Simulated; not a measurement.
**One crystal, many levels of theory: SrSnO3 (Pm-3m)**

Wanted: a ladder of band gaps for SrSnO3 (Pm-3m), from density functionals to G0W0.

Method: density functionals, hybrids and G0W0, plane waves, PAW.

The database entry behind the starting cell is an old determination (1946), so it need not match the best structure at ambient conditions.

### 1. Starting point

The structure is cubic, space group Pm-3m (No. 221). Conventional cell: a = 4.025 Å, b = 4.025 Å, c = 4.025 Å, α = 90.00°, β = 90.00°, γ = 90.00°. Sr has 12 O at 2.85 Å nearest. Nearest to Sn lie 6 O at 2.01 Å. O has 2 Sn at 2.01 Å and 4 Sr at 2.85 Å nearest. Farther neighbours and most contacts between anions are not listed.

Coordinates:

```cif
data_structure
_symmetry_space_group_name_H-M 'P 1'
_symmetry_Int_Tables_number 1
_cell_length_a 4.0254
_cell_length_b 4.0254
_cell_length_c 4.0254
_cell_angle_alpha 90.000
_cell_angle_beta 90.000
_cell_angle_gamma 90.000
_cell_volume 65.23
loop_
_atom_site_label
_atom_site_type_symbol
_atom_site_fract_x
_atom_site_fract_y
_atom_site_fract_z
_atom_site_occupancy
Sr1 Sr 0.50000 0.50000 0.50000 1
Sn2 Sn 0.00000 0.00000 0.00000 1
O3 O 0.50000 0.00000 0.00000 1
O4 O 0.00000 0.50000 0.00000 1
O5 O 0.00000 0.00000 0.50000 1
```

The cell and positions come from the Crystallography Open Database and are kept as given unless a step says otherwise. The default PAW set here is soft_2. Its files were made with PBE.

### 2. LDA on the 6×6×6 mesh

Levels along a band path and on the mesh show where this functional puts the band edges.

This step: DFT, LDA, plane waves, PAW.

input.yaml

```yaml
crystal:
  lattice:
    - [4.0254, 0.0, 0.0]
    - [0.0, 4.0254, 0.0]
    - [0.0, 0.0, 4.0254]
  atoms:
    - { symbol: Sr, position: [0.5, 0.5, 0.5] }
    - { symbol: Sn, position: [0.0, 0.0, 0.0] }
    - { symbol: O, position: [0.5, 0.0, 0.0] }
    - { symbol: O, position: [0.0, 0.5, 0.0] }
    - { symbol: O, position: [0.0, 0.0, 0.5] }
kpoints:
  mp_grid: { grid: [6, 6, 6] }
  band_path:
    path:
      - [[0.0, 0.0, 0.0], [0.0, 0.5, 0.0], [0.5, 0.5, 0.0], [0.0, 0.0, 0.0], [0.5, 0.5, 0.5], [0.0, 0.5, 0.0]]
      - [[0.5, 0.5, 0.5], [0.5, 0.5, 0.0]]
    npoints: 10
hamiltonian:
  xc: lda
scf:
  occupations: { method: fermi_dirac, width: 0.02 }
  n_extra_bands: 5
output:
  eigenvalues: true
  write_density: true
  write_potential: true
  elf: true
  volumetric_format: npy
```

Run with:

```console
$ dft run input.yaml --threads 3 --pin off --max-ram 92160MiB --backend cuda --events-out ev --progress --plain --runs-dir out --devices 1 --max-vram 13GiB  # rebuilt from the run's record
```

Numbers of over 12 decimals in the logs are rounded to 6 here.

Output:

```text
scf.n_extra_bands = 5 over 21 filled bands (N_el = 42.0): the run solves 26 bands
GPUs: using 1 of 1 available (devices: 1).
Engine: dft, x86_64-unknown-linux-gnu
Pseudopotentials: kind: paw
Pseudopotential: Sr, paw, valence charge 10, recommended cutoff 420 eV (normal), Sr.paw
Pseudopotential: Sn, paw, valence charge 14, recommended cutoff 420 eV (normal), Sn.paw
Pseudopotential: O, paw, valence charge 6, recommended cutoff 420 eV (normal), O.paw
Functional definition: SPW92
  exchange = slater_x
  correlation = pw_c
device memory: the entry about to start is reckoned to put 0.9 GiB on a device that reports 63.9 GiB free (of which the cap on the GPU budget leaves the run 13.0 GiB)
GPU FFT provider: cuFFT
GPU libraries: cuBLAS 13.8.2, cuFFT 12.4.0, cuSOLVER 12.3.4
Crystal: 5 atoms, lattice volume = 65.227 Å³
Basis set: ecut = 420 eV, 1309 PW (Γ)
Bands: 26, of which v1, the nominal top of the filled ones, is band 21 counted from 1 (20 counted from 0)
Symmetry: 48 space group operations
Space group: Pm-3m (ITA 221), of the structure as read, at distance tolerance 4.0e-5 Å
k-points: 20 of 216
Non-local potential: Sr, projectors of the file, l = 0: 3, l = 1: 2, l = 2: 2
Non-local potential: Sn, projectors of the file, l = 0: 2, l = 1: 2, l = 2: 2, l = 3: 2
Non-local potential: O, projectors of the file, l = 0: 2, l = 1: 2, l = 2: 1
PAW form: soft (Blöchl's): semilocal exchange-correlation on the pseudo side does not see the compensation charge
PAW frozen core: Sr, regenerated for the run's functional, and the local potential with it (the file was generated under x = pbe(κ = 0.804, μ = 0.219515), c = pbe(β = 0.066725))
PAW frozen core: Sn, regenerated for the run's functional, and the local potential with it (the file was generated under x = pbe(κ = 0.804, μ = 0.219515), c = pbe(β = 0.066725))
PAW frozen core: O, regenerated for the run's functional, and the local potential with it (the file was generated under x = pbe(κ = 0.804, μ = 0.219515), c = pbe(β = 0.066725))
PAW one-centre angular grid: Sr, 110 points (default); XC on 64 Gauss nodes
PAW one-centre angular grid: Sn, 590 points (default); XC on 64 Gauss nodes
PAW one-centre angular grid: O, 110 points (default); XC on 64 Gauss nodes
Initial density: superposition of atomic densities (neutral atoms: chi_scale 0, normalization atom), corrected by the library's trained network
Initial wavefunctions: pseudopotential atomic-orbital guess
GPU buffer pool allocated for 19683 grid points (all kernels)
GPU transforms: local potential and band sums: pruned to the plane-wave sphere, on 27×27×27
Functional: x = slater, c = lda
SCF iter   1: F=—  HF=-10993.609074 eV  |F-HF|=—  |Δ(HF+E_count)|=         —  Δρ=1.74e-2  dr2=1.70e-1  ethr=1.77e-3  ⟨swp⟩=8.1  Hψ=3004  notcnv=0
preconditioner: auto → Resta (q_TF=auto, 2.535 Å⁻¹)  ε∞=3.7  [insulator: Δε(μ)=1.446 eV  Ē_g=17.652 eV  σ=0.020 eV  W_gap=1.00  n_scr=18 (ndim 8)  ℏωp=29.1 eV  f_vac=0.001  D(μ)=0.00/eV (n_scr^D=0)  ε∞_Penn≈3.7]
SCF iter   2: F=—  HF=-10993.561972 eV  |F-HF|=—  |Δ(HF+E_count)|=   4.71e-2  Δρ=4.81e-3  dr2=4.93e-3  ethr=4.04e-4  ⟨swp⟩=2.1  Hψ=907  notcnv=0  defer=17
SCF iter   3: F=—  HF=-10993.560184 eV  |F-HF|=—  |Δ(HF+E_count)|=   1.79e-3  Δρ=2.08e-3  dr2=1.51e-3  ethr=1.17e-5  ⟨swp⟩=2.0  Hψ=930  notcnv=0  defer=20
SCF iter   4: F=—  HF=-10993.559730 eV  |F-HF|=—  |Δ(HF+E_count)|=   4.54e-4  Δρ=5.96e-4  dr2=1.15e-4  ethr=3.60e-6  ⟨swp⟩=1.6  Hψ=664  notcnv=0  defer=20
SCF iter   5: F=—  HF=-10993.559702 eV  |F-HF|=—  |Δ(HF+E_count)|=   2.77e-5  Δρ=7.51e-5  dr2=2.40e-6  ethr=2.75e-7  ⟨swp⟩=2.9  Hψ=910  notcnv=0  defer=20
SCF iter   6: F=—  HF=-10993.559856 eV  |F-HF|=—  |Δ(HF+E_count)|=   1.54e-4  Δρ=7.09e-6  dr2=4.53e-8  ethr=2.38e-10  ⟨swp⟩=7.1  Hψ=2072  notcnv=0
SCF iter   7: F=-10993.559856 eV  HF=-10993.559856 eV  |F-HF|=2.66e-10  |Δ(HF+E_count)|=   2.22e-9  Δρ=1.22e-6  dr2=8.62e-10  ethr=1.08e-10  ⟨swp⟩=1.0  Hψ=1314  notcnv=0
SCF 1 converged in 7 iterations: F = -10993.559856 eV  dr2 = 8.62e-10
[...]
device memory: the entry about to start is reckoned to put 1.5 GiB on a device that reports 63.1 GiB free (of which the cap on the GPU budget leaves the run 13.0 GiB)
NSCF: frozen V_eff on 62 k-points, pencils in batches of 32, up to order 116
SCF converged after 7 iterations
Free energy (F): -10993.559856 eV
Harris-Foulkes:  -10993.559856 eV  (|F-HF|=2.66e-10)
Internal energy: -10993.559856 eV  (E = F + TS)
E sigma→0 (E₀):  -10993.559856 eV
Fermi energy:    10.366926 eV
--- Per-component energies (eV) ---
  E_band       = -93.395738
  E_kinetic    = 963.412307
  E_local      = -2355.375908  (includes V_loc(G=0)·N_el)
  E_nonlocal   = 331.595848
  E_hartree    = 1018.102044
  E_xc         = -767.334454
  E_vxc        = -540.223553  (∫ρ·V_xc dr)
  E_paw        = -7046.537202  (= ΣΔE_a)
  E_vpaw       = -529.015954  (= ΣTr[D̂ρ^β])
  E_aug_tail   = 0.007428  (compensation charges beyond the density's cutoff)
  E_ewald      = -3138.439715
  E_core_change = 1.009798  (= ΣΔE_core)
  E_smearing   = -0.000000  (= −TS)
  E_closure    = -0.000000  (closes the sum)
  Σ components = -10993.559856   (vs F -10993.559856, Δ=0.00e0)
--- Band table (eV; the first three rows and the last of 20) ---
  k-point 0: bands = [... 17 lower, 8.4027, 8.6751, 8.6751, 8.6751, 11.1612, 14.6622, 14.6622, 15.4190, ... 1 higher]
  k-point 1: bands = [... 17 lower, 8.3180, 8.3180, 8.6053, 8.6053, 12.1319, 15.0555, 15.0994, 15.9825, ... 1 higher]
  k-point 2: bands = [... 17 lower, 8.2050, 8.2050, 8.4311, 8.4311, 13.9894, 15.9115, 15.9787, 17.0044, ... 1 higher]
  k-point 19: bands = [... 17 lower, 8.9329, 9.5377, 9.5377, 9.5377, 15.0931, 15.0931, 15.0931, 18.3783, ... 1 higher]
```

Run time: 6.3 s. Hardware: 1 × NVIDIA H100 80GB HBM3 (shared by 6 runs) with 3 threads of AMD EPYC 7R13 (Zen 3), shared host; peak memory 0.94 GiB.

This step gave:

| Property | Result |
| --- | --- |
| filled bands | 21 |
| gap | 1.624 eV |
| valence top at | R |
| conduction bottom at | Γ |
| least direct gap | 2.486 eV |

Over mesh and path the gap is 1.624 eV, from k = (0.500, 0.500, 0.500) to k = Γ. The least direct gap found is 2.486 eV, at k = Γ.

### 3. LDA+SOC on the 6×6×6 mesh

This run has two-component orbitals with spin-orbit coupling.

This step: DFT, LDA with spin-orbit coupling, plane waves, PAW.

input.yaml, the sections that differ from step 2:

```yaml
kpoints:
  mp_grid: { grid: [6, 6, 6] }
  band_path:
    path: [[0.0, 0.0, 0.0], [0.0, 0.5, 0.0], [0.5, 0.5, 0.0], [0.5, 0.5, 0.5]]
    npoints: 1
scf:
  occupations: { method: fixed }
  n_extra_bands: 10
magnetization:
  noncollinear: true
  spin_orbit: true
output:
  eigenvalues: true
# crystal, hamiltonian: as in step 2
```

Output:

```text
[...]
GPUs: using 1 of 1 available (devices: 1).
[...]
non-collinear run that drives no moment, with spin-orbit: no starting moment large enough to seed its density (crystal.atoms[].spin), no starting occupations that ask for one, no magnetisation constraint and no magnetic field, so the semilocal B_xc is pinned to zero
[...]
GPU FFT provider: cuFFT
GPU libraries: cuBLAS 13.8.2, cuFFT 12.4.0, cuSOLVER 12.3.4
Crystal: 5 atoms, lattice volume = 65.227 Å³
Basis set: ecut = 420 eV, 1309 PW (Γ)
Bands: 52, of which v1, the nominal top of the filled ones, is band 42 counted from 1 (41 counted from 0)
Symmetry: 48 space group operations + 48 with time reversal
[...]
k-points: 20 of 216
Projection manifold: j_resolved (fully-relativistic pseudo-atomic orbitals)
[...]
GPU buffer pool allocated for 19683 grid points (all kernels)
[...]
Absolute magnetization: 0.0000 μB (∫|m|)
  site 0: m = (+0.0000, +0.0000, +0.0000) μB, |m| = 0.0000 μB  (R = 1.17 Å)
  site 1: m = (+0.0000, +0.0000, +0.0000) μB, |m| = 0.0000 μB  (R = 0.83 Å)
  site 2: m = (+0.0000, +0.0000, +0.0000) μB, |m| = 0.0000 μB  (R = 0.83 Å)
  site 3: m = (+0.0000, +0.0000, +0.0000) μB, |m| = 0.0000 μB  (R = 0.83 Å)
  site 4: m = (+0.0000, +0.0000, +0.0000) μB, |m| = 0.0000 μB  (R = 0.83 Å)
Free energy (F): -10996.192736 eV
[...]
Internal energy: -10996.192736 eV  (E = F + TS)
E sigma→0 (E₀):  -10996.192736 eV
Fermi energy:    9.542489 eV
[...]
--- Band table (eV; the first three rows and the last of 20) ---
  k-point 0: bands = [... 38 lower, 8.6988, 8.6988, 8.6988, 8.6988, 11.1676, 11.1676, 14.6622, 14.6622, ... 6 higher]
  k-point 1: bands = [... 38 lower, 8.5801, 8.5801, 8.6287, 8.6287, 12.1360, 12.1360, 15.0554, 15.0554, ... 6 higher]
  k-point 2: bands = [... 38 lower, 8.4071, 8.4071, 8.4526, 8.4526, 13.9916, 13.9916, 15.9115, 15.9115, ... 6 higher]
  k-point 19: bands = [... 38 lower, 9.5425, 9.5425, 9.5425, 9.5425, 14.9479, 14.9479, 15.1494, 15.1494, ... 6 higher]
[key lines of the parts left out:]
SCF converged after 8 iterations
Magnetization: |M| = 0.0000 μB,  M = (+0.0000, +0.0000, +0.0000) μB
```

Wall time 5 s (1 × NVIDIA H100 80GB HBM3 (shared by 6 runs) with 3 threads); peak memory 0.95 GiB; 5.5 s of CPU time.

This step gave:

- gap: 1.625 eV
- valence top at: R
- conduction bottom at: Γ
- least direct gap: 2.469 eV

Over mesh and listed points the gap is 1.625 eV, from k = (0.500, 0.500, 0.500) to k = Γ. The least direct gap found is 2.469 eV, at k = Γ. LDA+SOC against LDA: 1.625 − 1.624 = +0.001 eV, with the same mesh, set of files (read in its fully relativistic form for the spin-orbit run) and cutoff, and both edges at the same k points. The spin-orbit run sees mesh and listed points alone, so its gap is an upper bound: the coupling can move an edge off these points, and the change over the zone, its sign included where it is small, is not known.

### 4. r2SCAN on the 6×6×6 mesh

r2SCAN is a meta-GGA: it depends on the kinetic-energy density as well as on the density and its gradient.

This step: DFT, r2SCAN, plane waves, PAW.

Edit input.yaml of step 3 so:

```diff
@@ -17,9 +17,6 @@
 hamiltonian:
-  xc: lda
+  xc: r2scan
 scf:
   occupations: { method: fixed }
-  n_extra_bands: 10
-magnetization:
-  noncollinear: true
-  spin_orbit: true
+  n_extra_bands: 5
 output:
```

Output:

```text
[...]
GPUs: using 1 of 1 available (devices: 1).
[...]
GPU FFT provider: cuFFT
GPU libraries: cuBLAS 13.8.2, cuFFT 12.4.0, cuSOLVER 12.3.4
Crystal: 5 atoms, lattice volume = 65.227 Å³
Basis set: ecut = 500 eV, 1647 PW (Γ), exchange–correlation on 120×120×120 points (64 copies of the dense FFT grid, shifted against one another)
[...]
--- Band table (eV; the first three rows and the last of 20) ---
  k-point 0: bands = [... 17 lower, 8.3920, 8.6986, 8.6986, 8.6986, 12.1008, 15.4283, 15.4283, 16.6205, ... 1 higher]
  k-point 1: bands = [... 17 lower, 8.3129, 8.3129, 8.6271, 8.6271, 13.0253, 15.8271, 15.8538, 17.1687, ... 1 higher]
  k-point 2: bands = [... 17 lower, 8.2061, 8.2061, 8.4504, 8.4504, 14.8998, 16.7191, 16.7213, 17.7962, ... 1 higher]
  k-point 19: bands = [... 17 lower, 9.0164, 9.5464, 9.5464, 9.5464, 15.9636, 15.9636, 15.9636, 19.4413, ... 1 higher]
[key lines of the parts left out:]
SCF converged after 6 iterations
Free energy (F): -11303.922411 eV
Fermi energy:    9.546393 eV
```

It took 7 s on 1 × NVIDIA H100 80GB HBM3 (shared by 6 runs) with 3 threads; peak memory 0.96 GiB.

Numbers from this step:

```yaml
gap: 2.554 eV
valence_top_at: R
conduction_bottom_at: Γ
least_direct_gap: 3.402 eV
```

Over mesh and listed points the gap is 2.554 eV, from k = (0.500, 0.500, 0.500) to k = Γ. The least direct gap found is 3.402 eV, at k = Γ. r2SCAN against LDA: 2.554 − 1.624 = +0.930 eV. The runs also differ in plane-wave cutoff (420 eV and 500 eV), so how much of this comes from the functional alone is not known.

### 5. HSE06 on the 4×4×4 mesh

HSE06 mixes in a quarter of exact exchange at short range.

This step: DFT, HSE06, plane waves, PAW.

Edit input.yaml of step 4 so:

```diff
@@ -12,3 +12,3 @@
 kpoints:
-  mp_grid: { grid: [6, 6, 6] }
+  mp_grid: { grid: [4, 4, 4] }
   band_path:
@@ -17,3 +17,3 @@
 hamiltonian:
-  xc: r2scan
+  xc: hse06
 scf:
```

Output:

```text
[...]
GPUs: using 1 of 1 available (devices: 1).
[...]
davidson cushion auto → on  (no smearing: the cushion is to keep the highest requested band from converging to the state above it; pin scf.eigensolver.cushion to override)
[...]
GPU FFT provider: cuFFT
GPU libraries: cuBLAS 13.8.2, cuFFT 12.4.0, cuSOLVER 12.3.4
Crystal: 5 atoms, lattice volume = 65.227 Å³
Basis set: ecut = 420 eV, 1309 PW (Γ)
[...]
Fermi energy:    8.732791 eV
[...]
--- Band table (eV; the first three rows and the last of 10) ---
  k-point 0: bands = [... 17 lower, 7.5133, 7.8932, 7.8932, 7.8932, 12.2573, 15.6928, 15.6928, 16.6374, ... 1 higher]
  k-point 1: bands = [... 17 lower, 7.3626, 7.3626, 7.7233, 7.7233, 14.1405, 16.5378, 16.5832, 17.8754, ... 1 higher]
  k-point 2: bands = [... 17 lower, 7.3168, 7.3168, 7.4712, 7.4712, 16.4553, 17.4834, 17.5295, 18.2209, ... 1 higher]
  k-point 9: bands = [... 17 lower, 8.3460, 8.7328, 8.7328, 8.7328, 16.1613, 16.1613, 16.1613, 19.6575, ... 1 higher]
[key lines of the parts left out:]
Free energy (F): -11280.342701 eV
```

Elapsed: 10 s, on 1 × NVIDIA H100 80GB HBM3 (shared by 6 runs) with 3 threads; peak memory 1.1 GiB; 11 s of CPU time.

Numbers from this step:

* gap: 3.525 eV
* valence top at: R
* conduction bottom at: Γ
* least direct gap: 4.364 eV
* exact-exchange fraction: 0.25

Over mesh and listed points the gap is 3.525 eV, from k = (0.500, 0.500, 0.500) to k = Γ. The least direct gap found is 4.364 eV, at k = Γ. HSE06 against LDA: 3.525 − 1.624 = +1.901 eV. The runs also differ in mesh (6×6×6 and 4×4×4), so how much of this comes from the functional alone is not known.

### 6. PBE0 on the 4×4×4 mesh

PBE0 mixes in a quarter of exact exchange at all distances.

This step: DFT, PBE0, plane waves, PAW.

Edit input.yaml of step 5 so:

```diff
@@ -17,3 +17,3 @@
 hamiltonian:
-  xc: hse06
+  xc: pbe0
 scf:
```

Output:

```text
[...]
GPUs: using 1 of 1 available (devices: 1).
[...]
GPU FFT provider: cuFFT
GPU libraries: cuBLAS 13.8.2, cuFFT 12.4.0, cuSOLVER 12.3.4
Crystal: 5 atoms, lattice volume = 65.227 Å³
Basis set: ecut = 420 eV, 1309 PW (Γ)
Bands: 26, of which v1, the nominal top of the filled ones, is band 21 counted from 1 (20 counted from 0)
Symmetry: 48 space group operations
[...]
k-points: 10 of 64
[...]
Fermi energy:    8.337896 eV
[...]
--- Band table (eV; the first three rows and the last of 10) ---
  k-point 0: bands = [... 17 lower, 7.1119, 7.4987, 7.4987, 7.4987, 12.5951, 16.0459, 16.0459, 16.9772, ... 1 higher]
  k-point 1: bands = [... 17 lower, 6.9577, 6.9577, 7.3232, 7.3232, 14.5003, 16.8967, 16.9472, 18.2244, ... 1 higher]
  k-point 2: bands = [... 17 lower, 6.9107, 6.9107, 7.0652, 7.0652, 16.8374, 17.8504, 17.9044, 18.5976, ... 1 higher]
  k-point 9: bands = [... 17 lower, 7.9570, 8.3379, 8.3379, 8.3379, 16.5219, 16.5219, 16.5219, 20.0121, ... 1 higher]
[key lines of the parts left out:]
Free energy (F): -11279.694401 eV
```

The job ended after 11 s (1 × NVIDIA H100 80GB HBM3 (shared by 6 runs) with 3 threads; peak memory 1.1 GiB).

Numbers from this step:

| Item | Value |
| --- | --- |
| gap | 4.257 eV |
| valence top at | R |
| conduction bottom at | Γ |
| least direct gap | 5.096 eV |
| exact-exchange fraction | 0.25 |

Over mesh and listed points the gap is 4.257 eV, from k = (0.500, 0.500, 0.500) to k = Γ. The least direct gap found is 5.096 eV, at k = Γ. PBE0 against HSE06: 4.257 − 3.525 = +0.732 eV, with the same mesh, files and cutoff, and both edges at the same k points.

### 7. G0W0@LDA, 4×4×4 mesh, 516 empty bands, screening to 230 eV

G0W0 replaces the xc potential by a self-energy built once from the orbitals of the start. Levels are corrected in the window of bands that the input names, at points of the mesh.

This step: G0W0 on LDA, plane waves, PAW.

Edit input.yaml of step 6 so:

```diff
@@ -13,11 +13,11 @@
   mp_grid: { grid: [4, 4, 4] }
-  band_path:
-    path: [[0.0, 0.0, 0.0], [0.0, 0.5, 0.0], [0.5, 0.5, 0.0], [0.5, 0.5, 0.5]]
-    npoints: 1
 hamiltonian:
-  xc: pbe0
+  xc: lda
 scf:
   occupations: { method: fixed }
-  n_extra_bands: 5
-output:
-  eigenvalues: true
+gw:
+  n_empty_bands: 516
+  ecut_chi: 230.0
+  qp_bands: [v2, c2]
+  qp_kpoints: band_edges
+  screening: { model: contour_deformation }
```

Output:

```text
GPUs: using 1 of 1 available (devices: 1).
[...]
GPU FFT provider: cuFFT
GPU libraries: cuBLAS 13.8.2, cuFFT 12.4.0, cuSOLVER 12.3.4
Crystal: 5 atoms, lattice volume = 65.227 Å³
Basis set: ecut = 420 eV, 1309 PW (Γ)
Bands: 26, of which v1, the nominal top of the filled ones, is band 21 counted from 1 (20 counted from 0)
Symmetry: 48 space group operations
[...]
k-points: 10 of 64
[...]
5    23     17.2688    -8.4947    -5.0111   -14.8786  0.8120    18.6725    18.6416  root
[...]
9    20      9.5386   -26.3621     4.4354   -20.9779  0.7549     8.5760     8.5900  root
     9    21      9.5386   -26.3621     4.4354   -20.9779  0.7549     8.5760     8.5900  root
     9    22     15.0931    -8.5201    -4.5878   -14.2287  0.8308    16.2289    16.2139  root
     9    23     15.0931    -8.5201    -4.5878   -14.2287  0.8308    16.2289    16.2139  root
[key lines of the parts left out:]
SCF converged after 6 iterations
Free energy (F): -10993.558023 eV
Fermi energy:    9.538639 eV
```

Elapsed: 16 s, on 1 × NVIDIA H100 80GB HBM3 (shared by 6 runs) with 3 threads; peak memory 1.7 GiB.

Numbers from this step:

- bands summed: 537
- RPA ε∞ on this mesh (eigenvalues): 4.238, 4.238, 4.238
- plane waves in the screening matrix: 485
- G0W0 gap over the corrected points: 3.487 eV
- k of the valence top: -0.5, -0.5, -0.5
- k of the conduction bottom: 0, 0, 0
- starting gap on the mesh: 1.622 eV
- Z at the valence top: 0.7549
- Z at the conduction bottom: 0.8234
- least direct G0W0 gap over the corrected points: 4.337 eV

Over 6 of 10 irreducible mesh points the G0W0 gap is 3.487 eV, from k = (-0.500, -0.500, -0.500) to k = Γ. The LDA gap of this run on the mesh is 1.622 eV. The two states that bound the G0W0 gap lie that far apart at the start, so the correction of the gap is 3.487 − 1.622 = +1.865 eV.

(Part 1 of 2 ends here.)

[Paths, hosts, dates, memory and timing lines, banners, echoed tables and standing remarks are left out of the program output.]

[Logs are printed without paths, hosts, clocks, repeated set-up lines and the standing remarks that a program may print on its own settings, such as how far it seeks lower states.]

[Runs of the session that timed out or met a known fault of the program may be left out.]

[Cells called generated may have been cut or substituted from an entry of the Crystallography Open Database or the Materials Project.]

[Hosts, paths, dates, database ids (printed as entryN), source tags and the programs' standing remarks are cut or masked in the printed files.]

[Where an RPA ε∞ is given, it is that of the G0W0 mesh and is not shown converged in it. Names of k-points follow the symmetry that the program found, which can be lower than the space group named. Band edges on a path are those of the sampled points; other points can move an edge, and change direct to indirect where valleys lie close.]

[Hybrid gaps are those of their k-mesh and are not shown converged in it.]
